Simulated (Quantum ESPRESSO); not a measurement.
# Bands by layer and vacuum level of the (100) face of NaBi (slab Na3Bi2)

Aim: the bands that angle-resolved photoemission would see on the (100) face of NaBi (slab Na3Bi2), and the vacuum level.

Program: Quantum ESPRESSO 7.5. Level of theory: DFT, PBEsol, plane waves, norm-conserving PseudoDojo pseudopotentials, scalar-relativistic, in the first sound run; inputs show where later runs differ. Results are calculated unless marked as measured.

## Step 1: Set-up

It takes space group P4/mmm (No. 123, tetragonal). The conventional cell has a = 3.405 Å, b = 3.405 Å, c = 4.867 Å, α = 90.00°, β = 90.00°, γ = 90.00°. Nearest to Bi lie 4 Bi at 3.41 Å and 8 Na at 3.42 Å. Nearest to Na lie 4 Na at 3.41 Å and 8 Bi at 3.42 Å. Farther neighbours are not listed.

## Step 2: The crystal that the slab is cut from

The crystal itself, as given and without relaxation, is the reference for what the surface changes.

File scf.in:

```
&control
  calculation = 'scf'
  prefix = 'pes'
  outdir = './tmp'
  pseudo_dir = './pp'
  tprnfor = .true.
  tstress = .true.
/
&system
  ibrav = 0
  nat = 2
  ntyp = 2
  ecutwfc = 88.0
  ecutrho = 352.0
  occupations = 'smearing'
  nbnd = 16
  smearing = 'fd'
  degauss = 0.00367
/
&electrons
  conv_thr = 2e-09
  mixing_beta = 0.5
  electron_maxstep = 120
/
ATOMIC_SPECIES
Bi 208.9804 Bi.upf
Na 22.9898 Na.upf
CELL_PARAMETERS angstrom
 3.405203620 0.000000000 0.000000000
 0.000000000 3.405203620 0.000000000
 0.000000000 0.000000000 4.867138620
ATOMIC_POSITIONS crystal
Bi 0.000000000 0.000000000 0.000000000
Na 0.500000000 0.500000000 0.500000000
K_POINTS automatic
8 8 6 0 0 0
```

On the command line:

```
$ OMP_NUM_THREADS=1 mpirun -n 8 pw.x -nk 8 -in scf.in > scf.out
```

The program printed:

```text
Program PWSCF v.7.5 starts

     This program is part of the open-source Quantum ESPRESSO suite
     for quantum simulation of materials; please cite
         "P. Giannozzi et al., J. Phys.:Condens. Matter 21 395502 (2009);
         "P. Giannozzi et al., J. Phys.:Condens. Matter 29 465901 (2017);
         "P. Giannozzi et al., J. Chem. Phys. 152 154105 (2020);
          URL
     in publications or presentations arising from this work. More details at

     Parallel version (MPI & OpenMP), running on       8 processor cores
     Number of MPI processes:                 8
     Threads/MPI process:                     1

     MPI processes distributed on     1 nodes
     171930 MiB available memory on the printing compute node when the environment starts

     Current dimensions of program PWSCF are:
     Max number of different atomic species (ntypx) = 10
     Max number of k-points (npk) =  40000
     Max angular momentum in pseudopotentials (lmaxx) =  4
     Message from routine setup:
     using ibrav=0 with symmetry is DISCOURAGED, use correct ibrav instead

     K-points division:     npool     =       8
     Subspace diagonalization in iterative solution of the eigenvalue problem:
     a serial algorithm will be used

     G-vector sticks info
     --------------------
     sticks:   dense  smooth     PW     G-vecs:    dense   smooth      PW
     Sum        1161    1161    341                42415    42415    6745

     Using Slab Decomposition

     bravais-lattice index     =            0
     lattice parameter (alat)  =       6.4349  a.u.
     unit-cell volume          =     380.8522 (a.u.)^3
     number of atoms/cell      =            2
     number of atomic types    =            2
     number of electrons       =        24.00
     number of Kohn-Sham states=           16
     kinetic-energy cutoff     =      88.0000  Ry
     charge density cutoff     =     352.0000  Ry
     scf convergence threshold =      2.0E-09
     mixing beta               =       0.5000
     number of iterations used =            8  plain     mixing
     Exchange-correlation= PBESOL
                           (   1   4  10   8   0   0   0)

     celldm(1)=   6.434902  celldm(2)=   0.000000  celldm(3)=   0.000000
     celldm(4)=   0.000000  celldm(5)=   0.000000  celldm(6)=   0.000000

     crystal axes: (cart. coord. in units of alat)
               a(1) = (   1.000000   0.000000   0.000000 )
               a(2) = (   0.000000   1.000000   0.000000 )
               a(3) = (   0.000000   0.000000   1.429324 )

     reciprocal axes: (cart. coord. in units 2 pi/alat)
               b(1) = (  1.000000  0.000000  0.000000 )
               b(2) = (  0.000000  1.000000  0.000000 )
               b(3) = (  0.000000  0.000000  0.699632 )

     PseudoPot. # 1 for Bi read from file:
     ./pp/Bi.upf
     Pseudo is Norm-conserving + core correction, Zval = 15.0
     Generated using ONCVPSP code by D. R. Hamann
     Using radial grid of 1472 points,  6 beta functions with:
                l(1) =   0
                l(2) =   0
                l(3) =   1
                l(4) =   1
                l(5) =   2
                l(6) =   2

     PseudoPot. # 2 for Na read from file:
     ./pp/Na.upf
     Pseudo is Norm-conserving, Zval =  9.0
     Generated using ONCVPSP code by D. R. Hamann
     Using radial grid of 2016 points,  4 beta functions with:
                l(1) =   0
                l(2) =   0
                l(3) =   1
                l(4) =   1

     atomic species   valence    mass     pseudopotential
     Bi               15.00   208.98040     Bi( 1.00)
     Na                9.00    22.98980     Na( 1.00)

     16 Sym. Ops., with inversion, found

   Cartesian axes

     site n.     atom                  positions (alat units)
         1        Bi     tau(   1) = (   0.0000000   0.0000000   0.0000000  )
         2        Na     tau(   2) = (   0.5000000   0.5000000   0.7146619  )

     number of k points=    60  Fermi-Dirac smearing, width (Ry)=  0.0037
                       cart. coord. in units 2pi/alat
        k(    1) = (   0.0000000   0.0000000   0.0000000), wk =   0.0052083
        k(    2) = (   0.0000000   0.0000000   0.1166053), wk =   0.0104167
        k(    3) = (   0.0000000   0.0000000   0.2332105), wk =   0.0104167
        k(    4) = (   0.0000000   0.0000000  -0.3498158), wk =   0.0052083
        k(    5) = (   0.0000000   0.1250000   0.0000000), wk =   0.0208333
        k(    6) = (   0.0000000   0.1250000   0.1166053), wk =   0.0416667
        k(    7) = (   0.0000000   0.1250000   0.2332105), wk =   0.0416667
        k(    8) = (   0.0000000   0.1250000  -0.3498158), wk =   0.0208333
        k(    9) = (   0.0000000   0.2500000   0.0000000), wk =   0.0208333
        k(   10) = (   0.0000000   0.2500000   0.1166053), wk =   0.0416667
        k(   11) = (   0.0000000   0.2500000   0.2332105), wk =   0.0416667
        k(   12) = (   0.0000000   0.2500000  -0.3498158), wk =   0.0208333
        k(   13) = (   0.0000000   0.3750000   0.0000000), wk =   0.0208333
        k(   14) = (   0.0000000   0.3750000   0.1166053), wk =   0.0416667
        k(   15) = (   0.0000000   0.3750000   0.2332105), wk =   0.0416667
        k(   16) = (   0.0000000   0.3750000  -0.3498158), wk =   0.0208333
[...]
k(   53) = (   0.3750000  -0.5000000   0.0000000), wk =   0.0208333
        k(   54) = (   0.3750000  -0.5000000   0.1166053), wk =   0.0416667
        k(   55) = (   0.3750000  -0.5000000   0.2332105), wk =   0.0416667
        k(   56) = (   0.3750000  -0.5000000  -0.3498158), wk =   0.0208333
        k(   57) = (  -0.5000000  -0.5000000   0.0000000), wk =   0.0052083
        k(   58) = (  -0.5000000  -0.5000000   0.1166053), wk =   0.0104167
        k(   59) = (  -0.5000000  -0.5000000   0.2332105), wk =   0.0104167
        k(   60) = (  -0.5000000  -0.5000000  -0.3498158), wk =   0.0052083

     Dense  grid:    42415 G-vectors     FFT dimensions: (  40,  40,  60)

     Estimated max dynamical RAM per process >      47.54 MB

     Estimated total dynamical RAM >     307.86 MB

     Initial potential from superposition of free atoms

     starting charge      23.9928, renormalised to      24.0000
     Starting wfcs are   14 randomized atomic wfcs +    2 random wfcs

     total cpu time spent up to now is        0.5 secs

     per-process dynamical memory:    37.7 Mb

     Self-consistent Calculation

     iteration #  1     ecut=    88.00 Ry     beta= 0.50
     Davidson diagonalization with overlap
     ethr =  1.00E-02,  avg # of iterations =  3.8

[...]
k = 0.0000 0.0000 0.0000 (  5343 PWs)   bands (ev):

   -44.5396 -16.6311 -16.6246 -16.6246 -14.9543 -14.7811 -14.7531 -14.7221
   -14.7221  -4.2680   5.6871   8.1228  10.6434  10.6434  13.8821  14.4557

          k = 0.0000 0.0000 0.1166 (  5339 PWs)   bands (ev):

   -44.5396 -16.6319 -16.6248 -16.6248 -14.9543 -14.7801 -14.7531 -14.7220
   -14.7220  -4.2239   4.8282   9.4455  10.6848  10.6848  13.9824  14.6027

          k = 0.0000 0.0000 0.2332 (  5336 PWs)   bands (ev):

   -44.5396 -16.6333 -16.6252 -16.6252 -14.9542 -14.7782 -14.7530 -14.7217
   -14.7217  -4.1316   3.8451  10.7717  10.7717  11.8028  14.2073  15.0412

          k = 0.0000 0.0000-0.3498 (  5308 PWs)   bands (ev):

   -44.5396 -16.6341 -16.6253 -16.6253 -14.9542 -14.7773 -14.7530 -14.7216
   -14.7216  -4.0832   3.4768  10.8172  10.8172  13.8025  14.1424  15.6156

          k = 0.0000 0.1250 0.0000 (  5343 PWs)   bands (ev):

   -44.5393 -16.6323 -16.6306 -16.6240 -14.9351 -14.7716 -14.7609 -14.7308
   -14.7213  -4.1017   5.8680   8.0718   9.0185  10.8256  14.3199  16.1796

          k = 0.0000 0.1250 0.1166 (  5329 PWs)   bands (ev):

   -44.5393 -16.6325 -16.6311 -16.6242 -14.9350 -14.7707 -14.7609 -14.7308
   -14.7212  -4.0592   5.0169   8.6506   9.8188  10.8686  14.4203  15.6269

          k = 0.0000 0.1250 0.2332 (  5320 PWs)   bands (ev):

   -44.5393 -16.6329 -16.6320 -16.6244 -14.9350 -14.7689 -14.7610 -14.7310
   -14.7211  -3.9702   4.0448   8.8860  10.9590  12.0745  14.4751  14.9768

          k = 0.0000 0.1250-0.3498 (  5304 PWs)   bands (ev):

   -44.5393 -16.6329 -16.6326 -16.6246 -14.9349 -14.7679 -14.7610 -14.7311
   -14.7210  -3.9235   3.6809   8.9704  11.0065  13.9506  14.5430  14.6591

          k = 0.0000 0.2500 0.0000 (  5301 PWs)   bands (ev):

[...]
k = 0.0000 0.2500 0.1166 (  5318 PWs)   bands (ev):

[...]
k = 0.0000 0.2500 0.2332 (  5320 PWs)   bands (ev):

[...]
k = 0.0000 0.2500-0.3498 (  5330 PWs)   bands (ev):

[...]
k = 0.0000 0.3750 0.0000 (  5303 PWs)   bands (ev):

[...]
k = 0.0000 0.3750 0.1166 (  5307 PWs)   bands (ev):

[...]
k = 0.0000 0.3750 0.2332 (  5302 PWs)   bands (ev):

[...]
k = 0.0000 0.3750-0.3498 (  5310 PWs)   bands (ev):

[...]
k = 0.0000-0.5000 0.0000 (  5316 PWs)   bands (ev):

[...]
k = 0.0000-0.5000 0.1166 (  5294 PWs)   bands (ev):

[...]
k = 0.0000-0.5000 0.2332 (  5314 PWs)   bands (ev):

[...]
k = 0.0000-0.5000-0.3498 (  5280 PWs)   bands (ev):

[...]
k = 0.1250 0.1250 0.0000 (  5341 PWs)   bands (ev):

[...]
k = 0.1250 0.1250 0.1166 (  5318 PWs)   bands (ev):

[...]
k = 0.1250 0.1250 0.2332 (  5318 PWs)   bands (ev):

[...]
k = 0.1250 0.1250-0.3498 (  5324 PWs)   bands (ev):

[...]
k = 0.1250 0.2500 0.0000 (  5301 PWs)   bands (ev):

[...]
k = 0.1250 0.2500-0.3498 (  5310 PWs)   bands (ev):

[...]
k = 0.1250 0.3750-0.3498 (  5308 PWs)   bands (ev):

[...]
k = 0.1250-0.5000 0.0000 (  5316 PWs)   bands (ev):

[...]
k = 0.1250-0.5000 0.1166 (  5310 PWs)   bands (ev):

[...]
k = 0.1250-0.5000 0.2332 (  5298 PWs)   bands (ev):

[...]
k = 0.1250-0.5000-0.3498 (  5304 PWs)   bands (ev):

[...]
k = 0.2500 0.2500 0.1166 (  5316 PWs)   bands (ev):

[...]
k = 0.2500 0.2500 0.2332 (  5308 PWs)   bands (ev):

[...]
k = 0.2500 0.2500-0.3498 (  5314 PWs)   bands (ev):

[...]
k = 0.2500 0.3750 0.0000 (  5298 PWs)   bands (ev):

[...]
k = 0.2500 0.3750 0.1166 (  5300 PWs)   bands (ev):

[...]
k = 0.2500 0.3750 0.2332 (  5304 PWs)   bands (ev):

[...]
k = 0.2500 0.3750-0.3498 (  5296 PWs)   bands (ev):

[...]
k = 0.2500-0.5000 0.0000 (  5312 PWs)   bands (ev):

[...]
k = 0.2500-0.5000 0.1166 (  5310 PWs)   bands (ev):

[...]
k = 0.2500-0.5000 0.2332 (  5310 PWs)   bands (ev):

[...]
k = 0.2500-0.5000-0.3498 (  5300 PWs)   bands (ev):

[...]
k = 0.3750 0.3750 0.0000 (  5320 PWs)   bands (ev):

[...]
k = 0.3750 0.3750 0.1166 (  5300 PWs)   bands (ev):

[...]
k = 0.3750 0.3750 0.2332 (  5302 PWs)   bands (ev):

[...]
k = 0.3750 0.3750-0.3498 (  5310 PWs)   bands (ev):

[...]
k = 0.3750-0.5000 0.0000 (  5310 PWs)   bands (ev):

[...]
k = 0.3750-0.5000 0.1166 (  5306 PWs)   bands (ev):

[...]
k = 0.3750-0.5000 0.2332 (  5304 PWs)   bands (ev):

[...]
k = 0.3750-0.5000-0.3498 (  5316 PWs)   bands (ev):

[...]
k =-0.5000-0.5000 0.0000 (  5292 PWs)   bands (ev):

   -44.5349 -16.6683 -16.6683 -16.6192 -14.8746 -14.7775 -14.7775 -14.6734
   -14.6652  -1.2076   5.1270   5.1270   9.2294  10.0952  13.3348  14.0610

          k =-0.5000-0.5000 0.1166 (  5276 PWs)   bands (ev):

   -44.5349 -16.6687 -16.6687 -16.6200 -14.8738 -14.7771 -14.7771 -14.6724
   -14.6652  -1.1788   5.1787   5.1787   8.6361  10.2173  12.6370  12.6370

          k =-0.5000-0.5000 0.2332 (  5284 PWs)   bands (ev):

   -44.5349 -16.6696 -16.6696 -16.6216 -14.8723 -14.7763 -14.7763 -14.6705
   -14.6652  -1.1192   5.2890   5.2890   7.8155  10.5163  11.5997  11.5997

          k =-0.5000-0.5000-0.3498 (  5280 PWs)   bands (ev):

   -44.5349 -16.6700 -16.6700 -16.6224 -14.8715 -14.7759 -14.7759 -14.6695
   -14.6652  -1.0884   5.3482   5.3482   7.4919  10.7123  11.2282  11.2282

     the Fermi energy is     7.6120 ev

!    total energy              =    -255.16888728 Ry
     estimated scf accuracy    <          7.9E-10 Ry
     smearing contrib. (-TS)   =      -0.00052272 Ry
     internal energy E=F+TS    =    -255.16836456 Ry

     The total energy is F=E-TS. E is the sum of the following terms:
     one-electron contribution =    -118.58892493 Ry
     hartree contribution      =      68.87646860 Ry
     xc contribution           =     -56.46719209 Ry
     ewald contribution        =    -148.98871615 Ry

     convergence has been achieved in   7 iterations

     Forces acting on atoms (cartesian axes, Ry/au):

     atom    1 type  1   force =     0.00000000    0.00000000    0.00000000
     atom    2 type  2   force =     0.00000000    0.00000000    0.00000000

     Total force =     0.000000     Total SCF correction =     0.000000

     Computing stress (Cartesian axis) and pressure

          total   stress  (Ry/bohr**3)                   (kbar)     P=       -6.05
  -0.00004454   0.00000000   0.00000000           -6.55        0.00        0.00
   0.00000000  -0.00004454   0.00000000            0.00       -6.55        0.00
   0.00000000   0.00000000  -0.00003422            0.00        0.00       -5.03

     XML data file, charge density, pseudopotentials, collected wavefunctions

     Called by init_run:

     Called by electrons:

     Called by c_bands:

     Called by *egterg:

     Called by h_psi:
                                        0.00s GPU  (     244 calls)

     General routines

     Parallel routines

=------------------------------------------------------------------------------=
   JOB DONE.
=------------------------------------------------------------------------------=
```

The job ended after 7.3 s (8 MPI ranks of Arm Neoverse V2, shared host).

Numbers from this step:

* free energy: -3471.7496 eV
* Fermi energy: 7.612 eV
* pressure: -0.605 GPa

The run ends at a pressure of -0.60 GPa.

[end of part 1 of 7]

[Logs are printed without paths, hosts, clocks, repeated set-up lines and the standing remarks that a program may print on its own settings, such as how far it seeks lower states.]

[Hosts, paths, dates, database ids (printed as entryN), source tags and the programs' standing remarks are cut or masked in the printed files.]

[Maps of the electrostatic potential energy from the unnamed code leave out the sawtooth potential of an applied field or a dipole correction, so their vacuum need not be flat; work functions include it.]
